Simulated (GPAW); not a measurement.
# Bilayer T-ZrS2: surface electronic structure, part 2 of 2

How far below the vacuum do the levels of bilayer T-ZrS2 lie, and where along the normal do they sit?

GPAW 26.7.0; DFT, PBEsol, PAW datasets of GPAW, plane waves, scalar-relativistic.

So far: Starting point; Relaxation.

### Step 3. Layer-resolved bands, DOS and potential

The main run: bands along the zone's path, each state's share in the top and middle regions, the DOS and the planar potential.

Input file run.py:

```python
import json
import numpy as np
from ase import Atoms
from ase.parallel import paropen
from gpaw import GPAW, PW, FermiDirac, Mixer, MixerDif, setup_paths

setup_paths.insert(0, '.')
atoms = Atoms(['S', 'Zr', 'S', 'S', 'Zr', 'S'],
              cell=[[3.629999, 0.0, 0.0], [-1.815, 3.143671, 0.0], [0.0, 0.0, 23.76564]],
              scaled_positions=[[0.333333, 0.666667, 0.68394], [-0.0, -0.0, 0.623155], [0.666666, 0.333333, 0.562165], [0.333334, 0.666667, 0.437835], [0.0, 0.0, 0.376845], [0.666667, 0.333333, 0.31606]],
              pbc=(True, True, True))
params = dict(mode=PW(420),
              xc='PBEsol',
              kpts={'size': (12, 12, 1), 'gamma': True},
              occupations=FermiDirac(0.02),
              nbands=-9,
              maxiter=200,
              txt='gs.txt',
              mixer=Mixer(0.05, 8, 80))
atoms.calc = calc = GPAW(**params)
atoms.get_potential_energy()
ef = calc.get_fermi_level()
nk, ns = len(calc.get_ibz_k_points()), calc.get_number_of_spins()
out = dict(free=atoms.get_potential_energy(force_consistent=True), ef=ef, nel=calc.get_number_of_electrons(), cell=atoms.cell[:], frac=atoms.get_scaled_positions(wrap=False),
           eig=[[calc.get_eigenvalues(k, s) for k in range(nk)] for s in range(ns)], forces=atoms.get_forces(apply_constraint=False))
out['v'] = calc.get_electrostatic_potential().mean(axis=(0, 1))
out['site_potential'] = calc.get_atomic_electrostatic_potentials()
dos = calc.dos(shift_fermi_level=False)
e = ef + np.arange(-30, 12, 0.05)
out['e'], out['dos'] = e - ef, dos.raw_dos(e, width=0.12)
kpts = [[0.333333, 0.333333, 0.0], [0.316667, 0.316667, 0.0], [0.3, 0.3, 0.0], [0.283333, 0.283333, 0.0], ..., [0.35, 0.3, 0.0]]  # list cut here
bands = calc.fixed_density(kpts=kpts, symmetry='off', txt='bands.txt', convergence={'bands': -2})
out['band_e'] = [[bands.get_eigenvalues(k, s) for k in range(len(kpts))] for s in range(ns)]
bands.write('bands.gpw', mode='all')
with paropen('out.json', 'w') as f:
    json.dump(out, f, default=lambda a: a.tolist())
```

Run with:

```bash
gpaw-setup -f PBEsol S > setup.log
gpaw-setup -f PBEsol Zr > setup.log
OMP_NUM_THREADS=1 mpirun -n 4 gpaw python run.py > run.log
```

Numbers of over 12 decimals in the logs are rounded to 6 here.

The log of the run:

```text
__  _  _
 | _ |_)|_||  |
 |__||  | ||/\| - 26.7.0

units:  Angstrom and eV
cores:  4
OpenMP: True

Versions:

Paths:

Git-hashes:

OMP_NUM_THREADS: 1

Environment variables:
  GPAW_CPUPY:          False
  GPAW_DEBUG:          False
  GPAW_MPI_BACKEND:    cgpaw
  GPAW_MPI_OPTIONS:    None
  GPAW_NO_C_EXTENSION: False
  GPAW_NO_GPU_MPI:     False
  GPAW_TRACE:          False
  GPAW_USE_GPUS:       False

Input parameters:
  mode=PW(ecut=420.0),
  kpts=MonkhorstPack(size=(12, 12, 1), gamma=True),
  maxiter=200,
  mixer=Pulay(name='pulay', nmaxold=8, beta=0.05, weight=80, sigma=0.015, g_ss=None),
  nbands=-9,
  occupations=Occupations(name='fermi-dirac', width=0.02, fixmagmom=False),
  xc=XC(name='PBEsol')

Diagonalizing LCAO Hamiltonian
Converting LCAO to pw mode

         S

       Zr
            S

         S

       Zr
            S

Atoms  # Å, Bohr magnetons
|   | symbol |         x |        y |         z |    initial magnetic moments |
|---|--------|-----------|----------|-----------|-----------------------------|
| 0 |      S | -0.000002 | 2.095782 | 16.254272 | ( 0.0000,  0.0000,  0.0000) |
| 1 |     Zr |  0.000000 | 0.000000 | 14.809677 | ( 0.0000,  0.0000,  0.0000) |
| 2 |      S |  1.814998 | 1.047889 | 13.360211 | ( 0.0000,  0.0000,  0.0000) |
| 3 |      S |  0.000001 | 2.095782 | 10.405429 | ( 0.0000,  0.0000,  0.0000) |
| 4 |     Zr |  0.000000 | 0.000000 |  8.955963 | ( 0.0000,  0.0000,  0.0000) |
| 5 |      S |  1.815001 | 1.047889 |  7.511368 | ( 0.0000,  0.0000,  0.0000) |

Unit cell  # Å
| periodic |         x |        y |         z |   lengths |     angles |
|----------|-----------|----------|-----------|-----------|------------|
|      yes |  3.629999 | 0.000000 |  0.000000 |  3.629999 |  90.000000 |
|      yes | -1.815000 | 3.143671 |  0.000000 |  3.629999 |  90.000000 |
|      yes |  0.000000 | 0.000000 | 23.765640 | 23.765640 | 120.000010 |

Number of symmetries: 2
Symmetry operations  # r_c * U_cc + t_c -> r_c
|   | kind |            matrix            |
|---|------|------------------------------|
| 0 |  E   |  1, 0, 0,  0, 1, 0,  0, 0, 1 |
| 1 |  i   | -1, 0, 0,  0,-1, 0,  0, 0,-1 |

BZ-sampling:
  Number of BZ points: 144
  Number of IBZ points: 74

  Monkhorst-Pack size: [12, 12, 1]
  Monkhorst-Pack shift: [0.041667, 0.041667, 0.0]

K-points  # in reciprocal-cell coordinates
|     |                                coordinates |     weight |
|-----|--------------------------------------------|------------|
|   0 | ( -0.00000000,  -0.00000000,   0.00000000) | 0.00694444 |
|   1 | ( -0.00000000,   0.08333333,   0.00000000) | 0.01388889 |
|   2 | ( -0.00000000,   0.16666667,   0.00000000) | 0.01388889 |
|   3 | ( -0.00000000,   0.25000000,   0.00000000) | 0.01388889 |
|   4 | ( -0.00000000,   0.33333333,   0.00000000) | 0.01388889 |
|   5 | ( -0.00000000,   0.41666667,   0.00000000) | 0.01388889 |
|   6 | ( -0.00000000,   0.50000000,   0.00000000) | 0.00694444 |
|   7 | (  0.08333333,  -0.41666667,   0.00000000) | 0.01388889 |
|   8 | (  0.08333333,  -0.33333333,   0.00000000) | 0.01388889 |
|   9 | (  0.08333333,  -0.25000000,   0.00000000) | 0.01388889 |
| ... |                                            |            |
|  73 | (  0.50000000,   0.50000000,   0.00000000) | 0.00694444 |

Plane wave coefficients: 5358
Cutoff: 420.0 eV

Spin-components: 1 (collinear spins)
Bands:           33
Projectors:      32
Spin-degeneracy: 2
Datatype:        complex128

  Storage: CPU
  Wave functions: 203_760_480 bytes (50_940_120 per core)
  Projectors: 160_538_560 bytes (40_134_640 per core)

Parallelization:
  kpt:    4
  domain: 1
  band:   1

Density:
  Valence electrons: 48.0
  Components: 1
  Grid points: [ 18  18 120]
  Charge: 0.0  # |e|

Potential:
  Grid points: [ 18  18 120]

species:
  S:
    name:    Sulfur
    Z:       16.0
    valence: 6
    core:    10
    charge:  0.0  # [|e|]
    compensation charges:
      type: gauss
      rc: 0.24  # [Å]
      lmax: 2
    cutoffs:
      filter: 1.77  # [Å]
      core: 1.66  # [Å]
    projectors
    | kind |    occ | energy [eV] | rcut [Å] |
    |------|--------|-------------|----------|
    |   3s |  2.000 |     -17.192 |    0.974 |
    |   3p |  4.000 |      -6.978 |    0.979 |
    |    s |        |      10.020 |    0.974 |
    |    p |        |      20.234 |    0.979 |
    |    d |        |       0.000 |    0.900 |

    Using partial waves for S as LCAO basis

  Zr:
    name:    Zirconium
    Z:       40.0
    valence: 12
    core:    28
    charge:  0.0  # [|e|]
    compensation charges:
      type: gauss
      rc: 0.40  # [Å]
      lmax: 2
    cutoffs:
      filter: 2.39  # [Å]
      core: 1.59  # [Å]
    projectors
    | kind |    occ | energy [eV] | rcut [Å] |
    |------|--------|-------------|----------|
    |   4s |  2.000 |     -54.429 |    1.323 |
    |   5s |  2.000 |      -4.463 |    1.323 |
    |   4p |  6.000 |     -32.434 |    1.334 |
    |   5p |  0.000 |      -1.454 |    1.334 |
    |   4d |  2.000 |      -3.613 |    1.244 |
    |    d |        |      23.598 |    1.244 |

    Using partial waves for Zr as LCAO basis

Reference energy: -239036.499080  # eV

eigensolver:
  PPCG
  Converge bands: occupied
  niter=2

density mixing:
  Pulay-Mixer
  Linear mixing parameters: 0.05
  Old densities: 8
  Fourier metric: weight=80, sigma=0.015

occupation numbers:
  Fermi-Dirac:
    width: 0.0200  # eV

poisson solver:
  ecut: 3360.0  # eV

xc functional:
  name: PBEsol with 2 nearest neighbor stencil

Initialization done in: 6.162 s

convergence criteria:
- Maximum [total energy] change in last 3 cyles: 0.0005 eV / valence electron
- Maximum integral of absolute [dens]ity change: 0.0001 electrons / valence electron
- Maximum integral of absolute [eigenst]ate change: 4e-08 eV^2 / valence electron
maximum number of iterations: 200

SCF iterations
|iter     |     time |      energy | eigst |  dens |
|---------|----------|-------------|-------|-------|
|iter:   1|       0s |  -44.015841 | +0.34 |       |
|iter:   2|       6s |  -43.778531 | -1.29 | -1.05 |
|iter:   3|      12s |  -42.843465 | -1.18 | -1.10 |
|iter:   4|      18s |  -42.708252 | -1.76 | -1.36 |
|iter:   5|      24s |  -42.676998 | -1.56 | -1.50 |
|iter:   6|      30s |  -42.706773 | -2.09 | -1.70 |
|iter:   7|      36s |  -42.672518 | -2.42 | -1.81 |
|iter:   8|      42s |  -42.672366 | -3.48 | -2.52 |
|iter:   9|      48s |  -42.671549c| -4.15 | -2.70 |
|iter:  10|      55s |  -42.671431c| -4.62 | -2.94 |
|iter:  11|      61s |  -42.671413c| -5.52 | -3.38 |
|iter:  12|      67s |  -42.671419c| -6.09 | -3.74 |
|iter:  13|      73s |  -42.671414c| -6.53 | -3.84 |
|iter:  14|      79s |  -42.671414c| -7.66c| -4.16c|

Converged in 14 steps
SCF loop duration: 85.361 s (6.097 s/step)
Energy contributions relative to reference atoms: (reference = -239036.499080)

Energy contributions:
  Kinetic:          37.677023
  Coulomb:         -43.962280
  Zero:              0.551840
  External:          0.000000
  Xc:              -36.937998
  Entropy:          -0.000000
  Spinorbit:         0.000000
  ----------------------------
  Free energy:     -42.671414
  Extrapolated:    -42.671414

dipole moment: (-13.263854, -22.973673, 0.000014)  # |e|*Ang

Fermi level: -0.167
Eigenvalues  # (at kpt = [-0.000, -0.000, 0.000])
| band index |      eig [eV] | occ [0-2] |
|------------|---------------|-----------|
|          0 |       -49.414 |     2.000 |
|        ... |               |           |
|         16 |        -3.405 |     2.000 |
|         17 |        -3.405 |     2.000 |
|         18 |        -2.058 |     2.000 |
|         19 |        -1.106 |     2.000 |
|         20 |        -0.770 |     2.000 |
|         21 |        -0.770 |     2.000 |
|         22 |        -0.694 |     2.000 |
|         23 |        -0.694 |     2.000 |
|         24 |         0.891 |     0.000 |
|         25 |         0.891 |     0.000 |
|         26 |         0.911 |     0.000 |
|         27 |         0.911 |     0.000 |
|         28 |         1.764 |     0.000 |
|         29 |         1.995 |     0.000 |
|         30 |         4.467 |     0.000 |
|         31 |         4.467 |     0.000 |
|         32 |         4.681 |     0.000 |

Gap: 0.958 eV
Transition (v -> c):
  (s=0, k=0, n=23, [-0.00, -0.00, 0.00]) -> (s=0, k=73, n=24, [0.50, 0.50, 0.00])
Direct/indirect transitions are different
Direct gap: 1.585 eV
Transition at: (s=0, k=0, n=23, [-0.00, -0.00, 0.00])

Forces  # eV/Ang
|        x |        y |        z |
|----------|----------|----------|
|  0.00000 |  0.00001 |  0.04560 |  # S    0
| -0.00001 | -0.00000 | -0.01515 |  # Zr   1
|  0.00000 | -0.00001 | -0.01796 |  # S    2
| -0.00000 |  0.00001 |  0.01796 |  # S    3
|  0.00001 |  0.00000 |  0.01515 |  # Zr   4
| -0.00000 | -0.00001 | -0.04560 |  # S    5

Force computation time: 0.551  # s

timing:  # [seconds]
  Total:  223.277  # ━━━━━━━━━━━━━━━━━━━━━━━━━━━━━━━━━━━━━━━━━━━━━━━━━━━━━━━━
  Init:     5.613  # ━╸
  SCF:     85.361  # ━━━━━━━━━━━━━━━━━━━━━╸
  Forces:   0.551  #

Max RSS: 390.180  # MiB
```

It took 3.8 min on 4 MPI ranks of Intel Xeon Platinum 8259CL at 2.50GHz (Skylake/Cascade Lake), shared host.

This step gave:

| Quantity | Value |
| --- | --- |
| free energy | -42.67 eV |
| Fermi energy | -0.1665 eV |
| gap on the k-mesh | 0.9577 eV |
| ionisation potential, upper face | 6.358 eV |
| upper vacuum level less the lowest empty level (Kohn–Sham affinity) | 5.400 eV |
| ionisation potential, lower face | 6.358 eV |

A(k,E), total over k along the path and E. Zero: valence-band maximum.

Ten even steps from '_' (0.03 eV⁻¹) to '@' (5.85 eV⁻¹), each cell a mean:
```
________............__________........______________________
....::--====--..____________________..::--==++**++++--......
####==::::..::----::..______..::--==**##**++======++##%%%%%%
==========--::..::--============++++--....____________..::==
--====++++**######**==--::::==++--..________________..--==--
________......::::==##%%%%%%##++==--::....______..----..____
______________________........__....::--==========::________
______________________......________________....____________
______________..::::--##@@%%==::::....______________________
________..--======**%%++==++%%##**++==--::::......__________
....::====::..--++**==::..::==++--==++**####******==--::....
%%##++--::==++++==::__..........==......::------==****++##%%
##%%%%@@@@##++==::..............::++====++++++++**##@@@@%%##
::--++++++++++**++**##%%%%%%##**++**##########%%##++==++==::
@@##++==++##%%****++==::::::--++******++====------======##@@
++********==--------::::::::::--------==--....____..::==**++
____..____________..::::::::::..______..::====----====::..__
____________________________________________......__________
____________________________________________________________
____________________________________________________________
____________________________________________________________
____________________________________________________________
```
Columns: k along the path (Å⁻¹) from 0 to 2.73; rows upwards: E (eV) from -7.17 to 4.51.

A(k,E), top over k along the path and E. Zero: valence-band maximum.

Ten even steps from '0' (0.01 eV⁻¹) to '9' (1.97 eV⁻¹), each cell a mean:
```
000111111100000112100011100000
113454310000000000124577764211
885322243210001134687655568999
445543212333333456421000001134
444566788743224531000000001444
000011222479997544211000023100
000000000001111011234444320000
000000000001110000000011000000
000000011236763221000000000000
000013333574346654432111100000
112332134532123423456555543211
764223444101110131111233355467
778887431111111124444554568877
134444555678887655776677643431
864457876542223566644322334468
455543223333233333343100011354
000000000112222100012333333100
000000000000000000000011100000
000000000000000000000000000000
000000000000000000000000000000
000000000000000000000000000000
000000000000000000000000000000
```
Columns: k along the path (Å⁻¹) from 0 to 2.73; rows upwards: E (eV) from -7.17 to 4.51.

A(k,E), middle over k along the path and E. Zero: valence-band maximum.

Ten even steps from '0' (0.01 eV⁻¹) to '9' (2.32 eV⁻¹), each cell a mean:
```
000001101000000011000000000000
000011110000000000011111111000
331100122210000123332100012333
222222111233333333100000000012
122333444321112210000000000221
000000111234343322110000022100
000000000000000001123333310000
000000000001110000000000000000
000000011238984221100000000000
000013444696458765432111100000
113442135642123534567666643211
775324544201110141112232365567
667887541100100125444555568866
135543454456665444555566644531
964345544321112334444333344468
666664333211111223343110012466
001000000112221100012333344210
000000000000000000000011100000
000000000000000000000000000000
000000000000000000000000000000
000000000000000000000000000000
000000000000000000000000000000
```
Columns: k along the path (Å⁻¹) from 0 to 2.73; rows upwards: E (eV) from -7.17 to 4.51.

Peaks of A(k,E) at the labelled points: for each region the eleven nearest the zero at most, each over 6 % of that point's highest, and the highest may be left out; weight and spread sum the levels within three half widths or 0.3 eV, so near peaks share levels. Peaks of the spectral function, the first 40 of 60 rows:

```tsv
point	weight on	E (eV)	A (1/eV)	weight near the peak	rms spread of levels (eV)
K	total	-3.39	9.875	6	0.114
K	total	-1.85	9.066	6	0.158
K	total	2.35	4.424	2	0.029
K	total	3.07	6.18	4	0.099
K	total	3.19	6.138	4	0.099
K	top	-3.37	2.956	1.699	0.105
K	top	-1.87	2.807	1.817	0.147
K	top	2.37	1.675	0.758	0.029
K	top	3.07	2.327	1.509	0.099
K	top	3.19	2.318	1.509	0.099
K	middle	-3.45	3.823	2.333	0.121
K	middle	-1.85	3.109	2.142	0.171
K	middle	2.35	0.805	0.359	0.029
K	middle	3.07	1.225	0.785	0.099
Γ	total	-4.23	2.352	1	0
Γ	total	-3.65	2.502	1	0
Γ	total	-2.71	8.561	4	0.011
Γ	total	-1.37	2.419	1	0
Γ	total	-0.03	8.404	5	0.153
Γ	total	1.59	8.639	4	0.01
Γ	total	2.49	3.087	2	0.116
Γ	total	2.67	3.011	2	0.116
Γ	top	-4.23	0.726	0.303	0
Γ	top	-3.65	0.928	0.38	0
Γ	top	-2.71	2.841	1.328	0.011
Γ	top	-1.37	0.763	0.317	0
Γ	top	-0.03	2.216	1.338	0.158
Γ	top	1.59	3.243	1.51	0.01
Γ	top	2.47	0.941	0.576	0.115
Γ	middle	-4.25	0.79	0.345	0
Γ	middle	-3.65	0.572	0.214	0
Γ	middle	-2.71	2.418	1.129	0.011
Γ	middle	-1.37	0.774	0.317	0
Γ	middle	-0.03	3.694	2.135	0.142
Γ	middle	1.59	1.469	0.659	0.01
Γ	middle	2.67	1.137	0.738	0.115
M	total	-4.47	4.181	2	0.031
M	total	-3.09	3.047	2	0.164
M	total	-2.45	7.099	5	0.165
M	total	-1.51	2.897	1	0
```

The planar mean, electrostatic potential oscillates, so the rows of the table below give means over windows of 1 Å about each position, cut where the curve ends. Its maxima inside the range that stand out by 2 % of the span (Å: eV): 8.1: -5.60, 9.8: -5.56, 11.9: 5.71, 14.0: -5.56, 15.6: -5.60. Its minima: 7.5: -13.3, 8.9: -16.8, 10.4: -13.2, 13.4: -13.2, 14.9: -16.8, 16.2: -13.3.

From the valence-band maximum. Planar mean, electrostatic potential against z; means over each step:

z (Å), planar mean, electrostatic potential (eV) and a bar from the least value:
```
        0        6.4 ##############################
        1        6.4 ##############################
        2        6.4 ##############################
        3        6.4 ##############################
        4        6.4 ##############################
        5        6.3 ##############################
        6        5.9 #############################
        7       -2.6 #################
        8       -8.5 ########
        9      -13.7 
       10       -8.8 #######
       11       -1.2 ###################
       12        5.2 ############################
       13       -5.2 #############
       14       -8.3 ########
       15      -13.0 #
       16       -9.2 #######
       17        1.2 ######################
       18        6.1 ##############################
       19        6.3 ##############################
       20        6.4 ##############################
       21        6.4 ##############################
       22        6.4 ##############################
       23        6.4 ##############################
```

The DOS has structure finer than the step of the table below, so its rows give means over 0.5 eV, whole bins alone (the curve runs from -13.9 to 4.23 eV). Peaks (eV: height): -11.37: 12.3, -3.77: 5.78, -3.27: 9.08, -2.47: 12.1, -1.17: 7.31, 1.83: 5.28, 3.63: 8.64.

Table of DOS by E, zero at the valence-band maximum; means over each step:

```tsv
E (eV)	DOS (states/eV/cell)
-13.5	0
-13.0	0.0116
-12.5	0.912
-12.0	2.48
-11.5	9.76
-11.0	2.83
-10.5	8.0e-5
-10.0	0
-9.5	0
-9.0	0
-8.5	0
-8.0	0
-7.5	0
-7.0	0
-6.5	0
-6.0	0
-5.5	0
-5.0	8.0e-4
-4.5	1.01
-4.0	3.77
-3.5	6.43
-3.0	5.95
-2.5	9.32
-2.0	6.87
-1.5	4.48
-1.0	6.08
-0.5	3.35
0.0	0.728
0.5	0.00310
1.0	1.08
1.5	3.55
2.0	3.91
2.5	2.91
3.0	4.88
3.5	7.10
```

Electrostatic potential energy averaged over the atom's compensation charge by atom:

```tsv
atom	electrostatic potential energy averaged over the atom's compensation charge (eV)
S1	-187
Zr2	-99
S3	-187
S4	-187
Zr5	-99
S6	-187
```

States with weight above 0.08 nearest the zero at K of the zone, within the window kept, -4.5 to 4.6 eV (levels that the program groups as degenerate share a row):

```tsv
E (eV)	weight, total	weight, top	weight, middle
-3.36	1.00	0.23	0.50
-3.15	1.00	0.30	0.36
-1.98	2.00	0.68	0.56
-1.83	2.00	0.61	0.69
-1.82	1.00	0.30	0.39
-1.51	1.00	0.23	0.51
2.33	1.00	0.38	0.18
2.38	1.00	0.38	0.17
3.03	2.00	0.75	0.40
3.23	2.00	0.76	0.38
```

States with weight above 0.08 nearest the zero at Γ of the zone, within the window kept, -4.5 to 4.6 eV (levels that the program groups as degenerate share a row):

```tsv
E (eV)	weight, total	weight, top	weight, middle
-2.73	2.00	0.66	0.58
-2.71	2.00	0.67	0.55
-1.36	1.00	0.32	0.32
-0.41	1.00	0.29	0.35
-0.08	2.00	0.52	0.90
0.00	2.00	0.52	0.89
1.58	2.00	0.75	0.33
1.60	2.00	0.76	0.33
2.46	1.00	0.31	0.33
2.69	1.00	0.27	0.41
```

States with weight above 0.08 nearest the zero at M of the zone, within the window kept, -4.5 to 4.6 eV (levels that the program groups as degenerate share a row):

```tsv
E (eV)	weight, total	weight, top	weight, middle
-2.56	1.00	0.27	0.40
-2.47	1.00	0.31	0.33
-2.41	1.00	0.41	0.16
-2.29	1.00	0.18	0.57
-1.52	1.00	0.33	0.30
-1.06	1.00	0.28	0.40
-0.96	1.00	0.29	0.37
-0.91	1.00	0.26	0.44
0.96	1.00	0.34	0.25
1.07	1.00	0.29	0.36
```

The largest force component on a free atom is 0.046 eV/Å, a little over the usual target of 0.03 eV/Å.

### Step 4. Summary of results

```
ionisation potential          : 6.36 eV
electron affinity (Kohn–Sham) : 5.40 eV
```

In words: The valence top of bilayer T-ZrS2 lies 6.36 eV below the vacuum and the lowest empty level 5.40 eV. The gap on the path is indirect, from Γ to M. The in-plane lattice is the parent's, not this functional's own, and band edges are sensitive to such strain. The affinity uses the Kohn–Sham gap, which is too small, so the true affinity is lower and the true ionisation potential usually higher.

[Logs are printed without paths, hosts, clocks, repeated set-up lines and the standing remarks that a program may print on its own settings, such as how far it seeks lower states.]

[Hosts, paths, dates, database ids (printed as entryN), source tags and the programs' standing remarks are cut or masked in the printed files.]

[Maps of the electrostatic potential energy from the unnamed code leave out the sawtooth potential of an applied field or a dipole correction, so their vacuum need not be flat; work functions include it.]
